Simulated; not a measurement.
# Charge state −1 of W_Al in AlN (P6_3mc)

Wanted: the geometry of W_Al at charge −1 in AlN (P6_3mc), and the states that it brings. We take a cell of 72 host atoms with 1 Al taken out and 1 W put in.

Calculated with an electronic-structure code; plane-wave PAW DFT, r2SCAN; relaxation and single points of a defect supercell at fixed charge in a uniform background.

**1. The starting structure**

The cell holds 72 atoms: 35 Al, 36 N and 1 W. Cell: a = 9.320 Å, b = 9.320 Å, c = 9.956 Å, α = 90.0°, β = 90.0°, γ = 120.0°. It derives from AlN (space group P6_3mc). Nearest the centre at fractional (0.444, 0.556, 0.500): W34 at 0.00 Å, N11 at 1.89 Å, N43 at 1.89 Å, N35 at 1.89 Å, N40 at 1.90 Å, Al9 at 3.07 Å, Al13 at 3.07 Å, Al41 at 3.07 Å. The cell carries charge −1.

As a file:

```xyz
72
Lattice="9.3196 0.0000 0.0000 -4.6598 8.0710 0.0000 0.0000 0.0000 9.9565" Properties=species:S:1:pos:R:3 pbc="T T T"
Al    1.5533    0.8968    2.4852
Al    0.0000    1.7936    4.9743
N     1.5533    0.8968    4.3848
N     0.0000    1.7936    1.8957
Al    1.5533    0.8968    7.4634
Al    0.0000    1.7936    9.9525
N     1.5533    0.8968    9.3631
N     0.0000    1.7936    6.8739
Al    0.0000    3.5871    2.4852
Al   -1.5533    4.4839    4.9743
N     0.0000    3.5871    4.3848
N    -1.5533    4.4839    1.8957
Al    0.0000    3.5871    7.4634
Al   -1.5533    4.4839    9.9525
N     0.0000    3.5871    9.3631
N    -1.5533    4.4839    6.8739
Al   -1.5533    6.2774    2.4852
Al   -3.1065    7.1742    4.9743
N    -1.5533    6.2774    4.3848
N    -3.1065    7.1742    1.8957
Al   -1.5533    6.2774    7.4634
Al   -3.1065    7.1742    9.9525
N    -1.5533    6.2774    9.3631
N    -3.1065    7.1742    6.8739
Al    4.6598    0.8968    2.4852
Al    3.1065    1.7936    4.9743
N     4.6598    0.8968    4.3848
N     3.1065    1.7936    1.8957
Al    4.6598    0.8968    7.4634
Al    3.1065    1.7936    9.9525
N     4.6598    0.8968    9.3631
N     3.1065    1.7936    6.8739
Al    3.1065    3.5871    2.4852
W     1.5533    4.4839    4.9743
N     3.1065    3.5871    4.3848
N     1.5533    4.4839    1.8957
Al    3.1065    3.5871    7.4634
Al    1.5533    4.4839    9.9525
N     3.1065    3.5871    9.3631
N     1.5533    4.4839    6.8739
Al    1.5533    6.2774    2.4852
Al    0.0000    7.1742    4.9743
N     1.5533    6.2774    4.3848
N     0.0000    7.1742    1.8957
Al    1.5533    6.2774    7.4634
Al    0.0000    7.1742    9.9525
N     1.5533    6.2774    9.3631
N     0.0000    7.1742    6.8739
Al    7.7663    0.8968    2.4852
Al    6.2130    1.7936    4.9743
N     7.7663    0.8968    4.3848
N     6.2130    1.7936    1.8957
Al    7.7663    0.8968    7.4634
Al    6.2130    1.7936    9.9525
N     7.7663    0.8968    9.3631
N     6.2130    1.7936    6.8739
Al    6.2130    3.5871    2.4852
Al    4.6598    4.4839    4.9743
N     6.2130    3.5871    4.3848
N     4.6598    4.4839    1.8957
Al    6.2130    3.5871    7.4634
Al    4.6598    4.4839    9.9525
N     6.2130    3.5871    9.3631
N     4.6598    4.4839    6.8739
Al    4.6598    6.2774    2.4852
Al    3.1065    7.1742    4.9743
N     4.6598    6.2774    4.3848
N     3.1065    7.1742    1.8957
Al    4.6598    6.2774    7.4634
Al    3.1065    7.1742    9.9525
N     4.6598    6.2774    9.3631
N     3.1065    7.1742    6.8739
```

The host's dielectric constants go in as inputs: (4.49, 4.49, 4.72) for the electrons alone, (8.15, 8.15, 9.65) with the ions, computed on the host (DFPT, PBEsol, on the r2SCAN cell), and a cell off the functional's own equilibrium shifts the ionic part.

The cell's shortest repeat is 9.3 Å.

Spin is on, and the cell's moment is fixed at 2 μB.

**2. Geometry, r2SCAN**

Each atom starts 0.05 Å or so off its site in a random direction: a symmetric start keeps its symmetry, and would miss off-centre moves and Jahn–Teller distortions. Forces are taken at one point at (¼, ¼, ¼). The cell holds 1 electron more than the neutral one, with a uniform background that keeps it neutral on the whole. The moment is locked at 2 μB to get this spin state; other moments, where tried, are runs of their own.

Contents of qm1_M2.relax/input.yaml:

```yaml
crystal:
  lattice:
    - [9.31956554, 9.0e-08, 0.0]
    - [-4.65978284, 8.07098046, 0.0]
    - [0.0, 0.0, 9.95647772]
  atoms:
    - { symbol: Al, position: [0.22222222, 0.11111111, 0.24960167] }
    - { symbol: Al, position: [0.11111111, 0.22222222, 0.49960167] }
    - { symbol: "N", position: [0.22222222, 0.11111111, 0.44039833] }
    - { symbol: "N", position: [0.11111111, 0.22222222, 0.19039833] }
    - { symbol: Al, position: [0.22222222, 0.11111111, 0.74960167] }
    - { symbol: Al, position: [0.11111111, 0.22222222, 0.99960167] }
    - { symbol: "N", position: [0.22222222, 0.11111111, 0.94039833] }
    - { symbol: "N", position: [0.11111111, 0.22222222, 0.69039833] }
    - { symbol: Al, position: [0.22222222, 0.44444444, 0.24960167] }
    - { symbol: Al, position: [0.11111111, 0.55555556, 0.49960167] }
    - { symbol: "N", position: [0.22222222, 0.44444444, 0.44039833] }
    - { symbol: "N", position: [0.11111111, 0.55555556, 0.19039833] }
    - { symbol: Al, position: [0.22222222, 0.44444444, 0.74960167] }
    - { symbol: Al, position: [0.11111111, 0.55555556, 0.99960167] }
    - { symbol: "N", position: [0.22222222, 0.44444444, 0.94039833] }
    - { symbol: "N", position: [0.11111111, 0.55555556, 0.69039833] }
    - { symbol: Al, position: [0.22222222, 0.77777778, 0.24960167] }
    - { symbol: Al, position: [0.11111111, 0.88888889, 0.49960167] }
    - { symbol: "N", position: [0.22222222, 0.77777778, 0.44039833] }
    - { symbol: "N", position: [0.11111111, 0.88888889, 0.19039833] }
    - { symbol: Al, position: [0.22222222, 0.77777778, 0.74960167] }
    - { symbol: Al, position: [0.11111111, 0.88888889, 0.99960167] }
    - { symbol: "N", position: [0.22222222, 0.77777778, 0.94039833] }
    - { symbol: "N", position: [0.11111111, 0.88888889, 0.69039833] }
    - { symbol: Al, position: [0.55555556, 0.11111111, 0.24960167] }
    - { symbol: Al, position: [0.44444444, 0.22222222, 0.49960167] }
    - { symbol: "N", position: [0.55555556, 0.11111111, 0.44039833] }
    - { symbol: "N", position: [0.44444444, 0.22222222, 0.19039833] }
    - { symbol: Al, position: [0.55555556, 0.11111111, 0.74960167] }
    - { symbol: Al, position: [0.44444444, 0.22222222, 0.99960167] }
    - { symbol: "N", position: [0.55555556, 0.11111111, 0.94039833] }
    - { symbol: "N", position: [0.44444444, 0.22222222, 0.69039833] }
    - { symbol: Al, position: [0.55555556, 0.44444444, 0.24960167] }
    - { symbol: W, position: [0.44444444, 0.55555556, 0.49960167], spin: 2.0 }
    - { symbol: "N", position: [0.55555556, 0.44444444, 0.44039833] }
    - { symbol: "N", position: [0.44444444, 0.55555556, 0.19039833] }
    - { symbol: Al, position: [0.55555556, 0.44444444, 0.74960167] }
    - { symbol: Al, position: [0.44444444, 0.55555556, 0.99960167] }
    - { symbol: "N", position: [0.55555556, 0.44444444, 0.94039833] }
    - { symbol: "N", position: [0.44444444, 0.55555556, 0.69039833] }
    - { symbol: Al, position: [0.55555556, 0.77777778, 0.24960167] }
    - { symbol: Al, position: [0.44444444, 0.88888889, 0.49960167] }
    - { symbol: "N", position: [0.55555556, 0.77777778, 0.44039833] }
    - { symbol: "N", position: [0.44444444, 0.88888889, 0.19039833] }
    - { symbol: Al, position: [0.55555556, 0.77777778, 0.74960167] }
    - { symbol: Al, position: [0.44444444, 0.88888889, 0.99960167] }
    - { symbol: "N", position: [0.55555556, 0.77777778, 0.94039833] }
    - { symbol: "N", position: [0.44444444, 0.88888889, 0.69039833] }
    - { symbol: Al, position: [0.88888889, 0.11111111, 0.24960167] }
    - { symbol: Al, position: [0.77777778, 0.22222222, 0.49960167] }
    - { symbol: "N", position: [0.88888889, 0.11111111, 0.44039833] }
    - { symbol: "N", position: [0.77777778, 0.22222222, 0.19039833] }
    - { symbol: Al, position: [0.88888889, 0.11111111, 0.74960167] }
    - { symbol: Al, position: [0.77777778, 0.22222222, 0.99960167] }
    - { symbol: "N", position: [0.88888889, 0.11111111, 0.94039833] }
    - { symbol: "N", position: [0.77777778, 0.22222222, 0.69039833] }
    - { symbol: Al, position: [0.88888889, 0.44444444, 0.24960167] }
    - { symbol: Al, position: [0.77777778, 0.55555556, 0.49960167] }
    - { symbol: "N", position: [0.88888889, 0.44444444, 0.44039833] }
    - { symbol: "N", position: [0.77777778, 0.55555556, 0.19039833] }
    - { symbol: Al, position: [0.88888889, 0.44444444, 0.74960167] }
    - { symbol: Al, position: [0.77777778, 0.55555556, 0.99960167] }
    - { symbol: "N", position: [0.88888889, 0.44444444, 0.94039833] }
    - { symbol: "N", position: [0.77777778, 0.55555556, 0.69039833] }
    - { symbol: Al, position: [0.88888889, 0.77777778, 0.24960167] }
    - { symbol: Al, position: [0.77777778, 0.88888889, 0.49960167] }
    - { symbol: "N", position: [0.88888889, 0.77777778, 0.44039833] }
    - { symbol: "N", position: [0.77777778, 0.88888889, 0.19039833] }
    - { symbol: Al, position: [0.88888889, 0.77777778, 0.74960167] }
    - { symbol: Al, position: [0.77777778, 0.88888889, 0.99960167] }
    - { symbol: "N", position: [0.88888889, 0.77777778, 0.94039833] }
    - { symbol: "N", position: [0.77777778, 0.88888889, 0.69039833] }
  host:
    repeats: [3, 3, 2]
    atoms:
      - { symbol: Al, position: [0.66666667, 0.33333333, 0.49920333] }
      - { symbol: Al, position: [0.33333333, 0.66666667, 0.99920333] }
      - { symbol: "N", position: [0.66666667, 0.33333333, 0.88079667] }
      - { symbol: "N", position: [0.33333333, 0.66666667, 0.38079667] }
total_charge: -1
basis:
  ecutwfc: 500
  xc_grid: 2
hamiltonian:
  xc: r2scan
  pseudopotentials: { kind: paw, paw: { folder: soft_1 } }
kpoints:
  mp_grid: { grid: [1, 1, 1], shift: [0.25, 0.25, 0.25] }
magnetization:
  spin_polarized: true
  initial_magnetization: 2
  spin_locking: { lock_magnetization: hard }
scf:
  occupations: { method: fixed }
  max_iter: 60
output:
  forces: true
  charged_corrections:
    epsilon: [4.49, 4.49, 4.72]
    static_epsilon: [8.15, 8.15, 9.65]
    defect_position: [0.444444, 0.555556, 0.499602]
relax:
  f_tol: 0.02
  max_steps: 80
  random_displacement: { amplitude: 0.05, seed: 3308 }
checkpoint:
  write: "../qm1_M2.relax.run"
  compress: false
  write_wavefunctions: true
  write_every: 100000
```

The run is started by

```bash
> dft run input.yaml --threads 8 --pin off --max-ram 15073MiB --backend cpu --events-out ev --progress --plain --runs-dir out
```

Numbers of over 12 decimals in the logs are rounded to 6 here.

Output:

```text
[... repeated set-up lines and file paths are left out, and long positions are rounded to six places ...]
Warning: This run holds its total moment fixed (magnetization.spin_locking.lock_magnetization: hard) and mixes its density by anderson or broyden (scf.mixing.algorithm, typed or taken by auto). [...]
Engine: dft, aarch64-unknown-linux-gnu
Pseudopotentials: kind: paw
Pseudopotential: Al, paw, valence charge 3, recommended cutoff 500 eV (meta_gga), soft_1/Al.paw
Pseudopotential: N, paw, valence charge 5, recommended cutoff 500 eV (meta_gga), soft_1/N.paw
Pseudopotential: W, paw, valence charge 14, recommended cutoff 500 eV (meta_gga), soft_1/W.paw
Functional definition: r2SCAN
  parameter k0 = 0.174
  parameter k1 = 0.065
  parameter a1 = 4.9479
  exchange = r2scan_x(k0 = k0, k1 = k1, a1 = a1)
  correlation = r2scan_c
Crystal: 72 atoms, lattice volume = 748.907 Å³
Basis set: ecut = 500 eV, 18913 PW (Γ), exchange–correlation on 144×144×150 points (8 copies of the dense FFT grid, shifted against one another)
Bands: 223, of which v1, the nominal top of the filled ones, is band 150 counted from 1 (149 counted from 0)
Symmetry: 1 space group operations
k-points: 1
Non-local potential: Al, projectors of the file, l = 0: 2, l = 1: 2, l = 2: 1
Non-local potential: N, projectors of the file, l = 0: 2, l = 1: 2, l = 2: 1
Non-local potential: W, projectors of the file, l = 0: 3, l = 1: 2, l = 2: 2, l = 3: 1
PAW form: soft (Blöchl's): semilocal exchange-correlation on the pseudo side does not see the compensation charge
PAW frozen core: Al, regenerated for the run's functional (the file was generated under x = pbe(κ = 0.804, μ = 0.219515), c = pbe(β = 0.066725))
PAW frozen core: N, regenerated for the run's functional (the file was generated under x = pbe(κ = 0.804, μ = 0.219515), c = pbe(β = 0.066725))
PAW frozen core: W, regenerated for the run's functional (the file was generated under x = pbe(κ = 0.804, μ = 0.219515), c = pbe(β = 0.066725))
PAW one-centre angular grid: Al, 302 points (default); XC on 160 Gauss nodes
PAW one-centre angular grid: N, 302 points (default); XC on 160 Gauss nodes
PAW one-centre angular grid: W, 590 points (default); XC on 160 Gauss nodes
Initial density: superposition of atomic densities (chi_scale 0.1, normalization cell, long waves kept (reshape's long-wave potential 0.05 eV rms))
Starting moments: Σ|m| = 2 μB on 1 of 72 sites
Initial wavefunctions: pseudopotential atomic-orbital guess
Functional: x = r2scan, c = r2scan; τ floored in thin density (d = 2e-4 eV/Å³)
SCF iter   1: F=—  HF=-43294.678952 eV  |F-HF|=—  |Δ(HF+E_count)|=         —  Δρ=6.65e-2 (↑6.63e-2 ↓6.65e-2)  dr2=1.59e2  dr2_τ=4.86e0  dr2_m=5.61e-1  M=2.000 μB ∫|m|=2.942 μB  β_m=1.20  ethr=3.10e-3  ⟨swp⟩=4.5  Hψ=1457  notcnv=0  defer=132
preconditioner: auto → Resta (q_TF=auto, 2.342 Å⁻¹)  ε∞=3.4  [insulator: Δε(μ)=0.120 eV  Ē_g=15.105 eV  n_scr=162 (ndim 8)  ℏωp=23.2 eV  f_vac=0.000  ε∞_Penn≈3.4]
spin=Collinear: Resta preconditioning applied to the charge; magnetization (m = ρ↑ − ρ↓) channel mixes plain (no charge-response kernel on spin).
SCF iter   2: F=—  HF=-43264.584540 eV  |F-HF|=—  |Δ(HF+E_count)|=    3.01e1  Δρ=3.43e-2 (↑3.43e-2 ↓3.40e-2)  dr2=4.29e1  dr2_τ=3.87e-1  dr2_m=5.25e-2  M=2.000 μB ∫|m|=2.967 μB  β_m=1.20  ethr=3.10e-3  ⟨swp⟩=3.0  Hψ=778  notcnv=0  defer=141  κ⁻¹=1.0e0(r=1)
SCF iter   3: F=—  HF=-43260.721393 eV  |F-HF|=—  |Δ(HF+E_count)|=    3.86e0  Δρ=1.77e-2 (↑1.77e-2 ↓1.76e-2)  dr2=6.28e0  dr2_τ=7.35e-2  dr2_m=1.89e-2  M=2.000 μB ∫|m|=3.200 μB  β_m=1.20  ethr=3.10e-3  ⟨swp⟩=2.5  Hψ=772  notcnv=0  defer=140  κ⁻¹=8.2e-2(r=2)
SCF iter   4: F=—  HF=-43261.496942 eV  |F-HF|=—  |Δ(HF+E_count)|=   7.76e-1  Δρ=1.18e-2 (↑1.18e-2 ↓1.16e-2)  dr2=2.05e0  dr2_τ=3.02e-2  dr2_m=2.16e-3  M=2.000 μB ∫|m|=3.157 μB  β_m=1.20  ethr=2.09e-3  ⟨swp⟩=2.5  Hψ=542  notcnv=0  defer=139  κ⁻¹=7.4e-3(r=3)
SCF iter   5: F=—  HF=-43261.659832 eV  |F-HF|=—  |Δ(HF+E_count)|=   1.63e-1  Δρ=2.61e-3 (↑2.38e-3 ↓2.61e-3)  dr2=1.07e-1  dr2_τ=2.85e-3  dr2_m=3.51e-3  M=2.000 μB ∫|m|=3.118 μB  β_m=1.20  ethr=6.84e-4  ⟨swp⟩=2.0  Hψ=319  notcnv=0  defer=140  κ⁻¹=1.3e-3(r=4)
SCF iter   6: F=—  HF=-43261.690108 eV  |F-HF|=—  |Δ(HF+E_count)|=   3.03e-2  Δρ=8.92e-4 (↑8.92e-4 ↓8.54e-4)  dr2=1.28e-2  dr2_τ=2.78e-4  dr2_m=2.97e-4  M=2.000 μB ∫|m|=3.118 μB  β_m=1.20  ethr=3.56e-5  ⟨swp⟩=2.0  Hψ=763  notcnv=0  defer=142  κ⁻¹=3.1e-4(r=5)
SCF iter   7: F=—  HF=-43261.693095 eV  |F-HF|=—  |Δ(HF+E_count)|=   2.99e-3  Δρ=6.23e-4 (↑6.19e-4 ↓6.23e-4)  dr2=5.73e-3  dr2_τ=1.19e-4  dr2_m=1.86e-5  M=2.000 μB ∫|m|=3.119 μB  β_m=1.20  ethr=4.27e-6  ⟨swp⟩=2.5  Hψ=613  notcnv=0  defer=142  κ⁻¹=2.6e-5(r=6)
SCF iter   8: F=—  HF=-43261.693527 eV  |F-HF|=—  |Δ(HF+E_count)|=   4.32e-4  Δρ=2.55e-4 (↑2.55e-4 ↓2.49e-4)  dr2=1.08e-3  dr2_τ=1.86e-5  dr2_m=1.28e-5  M=2.000 μB ∫|m|=3.120 μB  β_m=1.20  ethr=1.91e-6  ⟨swp⟩=2.0  Hψ=615  notcnv=0  defer=142  κ⁻¹=3.8e-6(r=7)
SCF iter   9: F=—  HF=-43261.693865 eV  |F-HF|=—  |Δ(HF+E_count)|=   3.38e-4  Δρ=7.86e-5 (↑7.46e-5 ↓7.86e-5)  dr2=1.44e-4  dr2_τ=1.80e-6  dr2_m=2.66e-6  M=2.000 μB ∫|m|=3.120 μB  β_m=1.20  ethr=3.60e-7  ⟨swp⟩=2.0  Hψ=614  notcnv=0  defer=142  κ⁻¹=1.6e-6(r=8)
[...]
relax step   8: F+E_penalty+E_count = -43266.17172289 eV  Δ(F+E_penalty+E_count) = -2.410e-4 eV  max|allowed force component| = 7.923e-3 eV/Å  Δτ_max = 0.0059 Å  (7 SCF iters, accepted)
NSCF: frozen V_eff on 1 k-points
the band table was solved once a step of the walk had ended and its energy, with any forces and stress, was formed, with the checks that follow a solve (2423 applications of the Hamiltonian). They found nothing against the state; [...]
iter 1 solved again at ethr=2.09e-11 eV; its pass at ethr=3.10e-3 eV (dr2=6.28e-8 eV) is discarded
SCF iter   1: F=—  HF=-43266.171723 eV  |F-HF|=—  |Δ(HF+E_count)|=         —  Δρ=1.87e-6 (↑1.80e-6 ↓1.87e-6)  dr2=6.30e-8  dr2_τ=8.36e-10  dr2_m=9.99e-10  M=2.000 μB ∫|m|=3.149 μB  β_m=1.20  ethr=2.09e-11  ⟨swp⟩=1.0  Hψ=1242  notcnv=0
SCF iter   2: F=-43266.171723 eV  HF=-43266.171723 eV  |F-HF|=1.75e-8  |Δ(HF+E_count)|=   1.70e-8  Δρ=1.35e-6 (↑1.33e-6 ↓1.35e-6)  dr2=3.37e-8  dr2_τ=3.56e-10  dr2_m=1.39e-10  M=2.000 μB ∫|m|=3.149 μB  ethr=2.09e-11  ⟨swp⟩=3.0  Hψ=1052  notcnv=0
SCF 9 converged in 2 iterations: F = -43266.171723 eV  dr2 = 3.37e-8
NSCF: frozen V_eff on 1 k-points
the band table was solved once a step of the walk had ended and its energy, with any forces and stress, was formed, with the checks that follow a solve (1585 applications of the Hamiltonian). They found nothing against the state; [...]
SCF converged after 2 iterations
Stability not checked: this state was not tested for a lower state beside it, because the mixer in use, unlike msr1, does not test its closes by its own steps (another_mixer; see scf.mixing.algorithm and scf.lower_state_search)
Magnetization: 2.0000 μB (151.0000 up, 149.0000 down)
Absolute magnetization: 3.1711 μB (∫|ρ↑−ρ↓|, with the PAW one-centre terms)
Spin contamination: 0.8744 ħ² per cell (⟨S²⟩ above its minimum at these occupations)
Per-site moments (μB) at R_I (Å): [(0.000306438, 0.777194), (0.00871126, 0.766854), (0.022555, 0.769724), [... 69 left out ...]
Free energy (F): -43266.171723 eV
Harris-Foulkes:  -43266.171723 eV  (|F-HF|=1.75e-8)
Internal energy: -43266.171723 eV  (E = F + TS)
E sigma→0 (E₀):  -43266.171723 eV
Fermi energy:    10.733482 (↑ 10.502791, ↓ 10.733482) eV
--- Per-component energies (eV) ---
  E_band       = 222.062434
  E_kinetic    = 6106.632749
  E_local      = -8994.786695  (includes V_loc(G=0)·N_el)
  E_nonlocal   = 1541.912622
  E_hartree    = 3433.518251
  E_xc         = -3694.005420
  E_vxc        = -4482.717994  (∫ρ·V_xc dr)
  E_paw        = -29915.174809  (= ΣΔE_a)
  E_vpaw       = -1055.474038  (= ΣTr[D̂ρ^β])
  E_aug_tail   = 0.000399  (compensation charges beyond the density's cutoff)
  E_vtau       = 239.457761  (kinetic-family band-sum trace: ∫τ·v_τ [+ j·A + Jᵃ·Aᵃ] dr)
  E_ewald      = -11740.512549
  E_core_change = -3.756270  (= ΣΔE_core)
  E_smearing   = -0.000000  (= −TS)
  E_closure    = -0.000000  (closes the sum)
  E_deformation_potential = -17.553064  (in the stress; not in F)
  Σ components = -43266.171723   (vs F -43266.171723, Δ=0.00e0)
--- Forces (eV/Å), atoms counted from 1 ---
  atom   1  Al     0.00109621     0.00075322    -0.00037504
  atom   2  Al     0.00167895     0.00406148    -0.00038083
  [... 6 atoms left out ...]
  atom   9  Al     0.00187227    -0.00135233     0.00001462
  [... 1 atom left out ...]
  atom  11  N      0.00122237    -0.00150962    -0.00185933
  [... 1 atom left out ...]
  atom  13  Al    -0.00059424     0.00123516     0.00223245
  [... 20 atoms left out ...]
  atom  34  W      0.00542930     0.00283514    -0.00747271
  atom  35  N      0.00648668    -0.00461857     0.00264928
  [... 1 atom left out ...]
  atom  37  Al     0.00021315     0.00505458    -0.00171741
  [... 2 atoms left out ...]
  atom  40  N      0.00268289    -0.00273995     0.00374464
  atom  41  Al     0.00102184    -0.00168153    -0.00215266
  [... 1 atom left out ...]
  atom  43  N      0.00195267    -0.00715049     0.00197210
  [... 1 atom left out ...]
  atom  45  Al     0.00109116    -0.00133329    -0.00238434
  [... 27 atoms left out ...]
  max |Σ_I F_I| component: 7.65e-3 eV/Å
--- Charged-cell corrections in eV (Makov–Payne, q = -1.000 e, ε = [8.150, 8.150, 9.650]) ---
  F (periodic)     = -43266.171723  (uncorrected; the corrections below are reported, never added to it)
  E_corr1          = +0.262777  (monopole, q²α_M/2ε̄L, of the cell on which ε is isotropic)
  F Makov-Payne    = -43265.908945  (F + E_corr1; no measured alignment; for a localised charge, not one spread in a band: unchecked)
  no potential alignment in this run, which stands beside a crystal: run the host's input off dft write-host-input, and read the two finished runs by dft place-levels (neither reads a slab, a wire or a sheet, whose cell leaves a vacuum)
--- Band table (eV) ---
  k-point 0 ↑: bands = ["-65.8567", "-29.9660", "-29.8285", "-29.3920", [... 215 left out ...] "18.1476", "18.2471", "18.2922", "18.3682"]
  k-point 0 ↓: bands = ["-65.1145", "-28.9174", "-28.7562", "-28.3018", [... 215 left out ...] "18.1780", "18.2700", "18.3763", "18.4227"]
--- Relaxed structure (8 steps of the walk, 7 accepted, 0 SCFs on fresh bases) ---
  F+E_penalty+E_count = -43266.17172289 eV   max|allowed force component| = 7.923e-3 eV/Å
  atoms:
    - { symbol: Al, position: [0.222452, 0.111028, 0.248774] }
    - { symbol: Al, position: [0.114745, 0.222655, 0.501621] }
    [... 6 atoms left out ...]
    - { symbol: Al, position: [0.216378, 0.441780, 0.238703] }
    [... 1 atom left out ...]
    - { symbol: N, position: [0.189845, 0.429482, 0.423833] }
    [... 1 atom left out ...]
    - { symbol: Al, position: [0.221773, 0.443170, 0.750385] }
    [... 20 atoms left out ...]
    - { symbol: W, position: [0.414286, 0.539145, 0.504194] }
    - { symbol: N, position: [0.569571, 0.444187, 0.434106] }
    [... 1 atom left out ...]
    - { symbol: Al, position: [0.557119, 0.442795, 0.752731] }
    [... 2 atoms left out ...]
    - { symbol: N, position: [0.448172, 0.556809, 0.711376] }
    - { symbol: Al, position: [0.559056, 0.780297, 0.247442] }
    [... 1 atom left out ...]
    - { symbol: N, position: [0.570080, 0.792545, 0.432736] }
    [... 1 atom left out ...]
    - { symbol: Al, position: [0.556529, 0.780137, 0.752299] }
    [... 27 atoms left out ...]
```

Elapsed: 2.3 min, on 8 threads of Arm Neoverse V1, shared host; peak memory 2.8 GiB; 17 min of CPU time.

(Part 1 of 2 ends here.)

[Logs are printed without paths, hosts, clocks, repeated set-up lines and the standing remarks that a program may print on its own settings, such as how far it seeks lower states.]

[Hosts, paths, dates, database ids (printed as entryN), source tags and the programs' standing remarks are cut or masked in the printed files.]

[A defect's name tells the site on which it was built; relaxed atoms can leave that site.]

[For some hosts the program warned that the k-mesh of the response run may be too coarse for force constants and the static dielectric constant; such warnings are not shown here.]
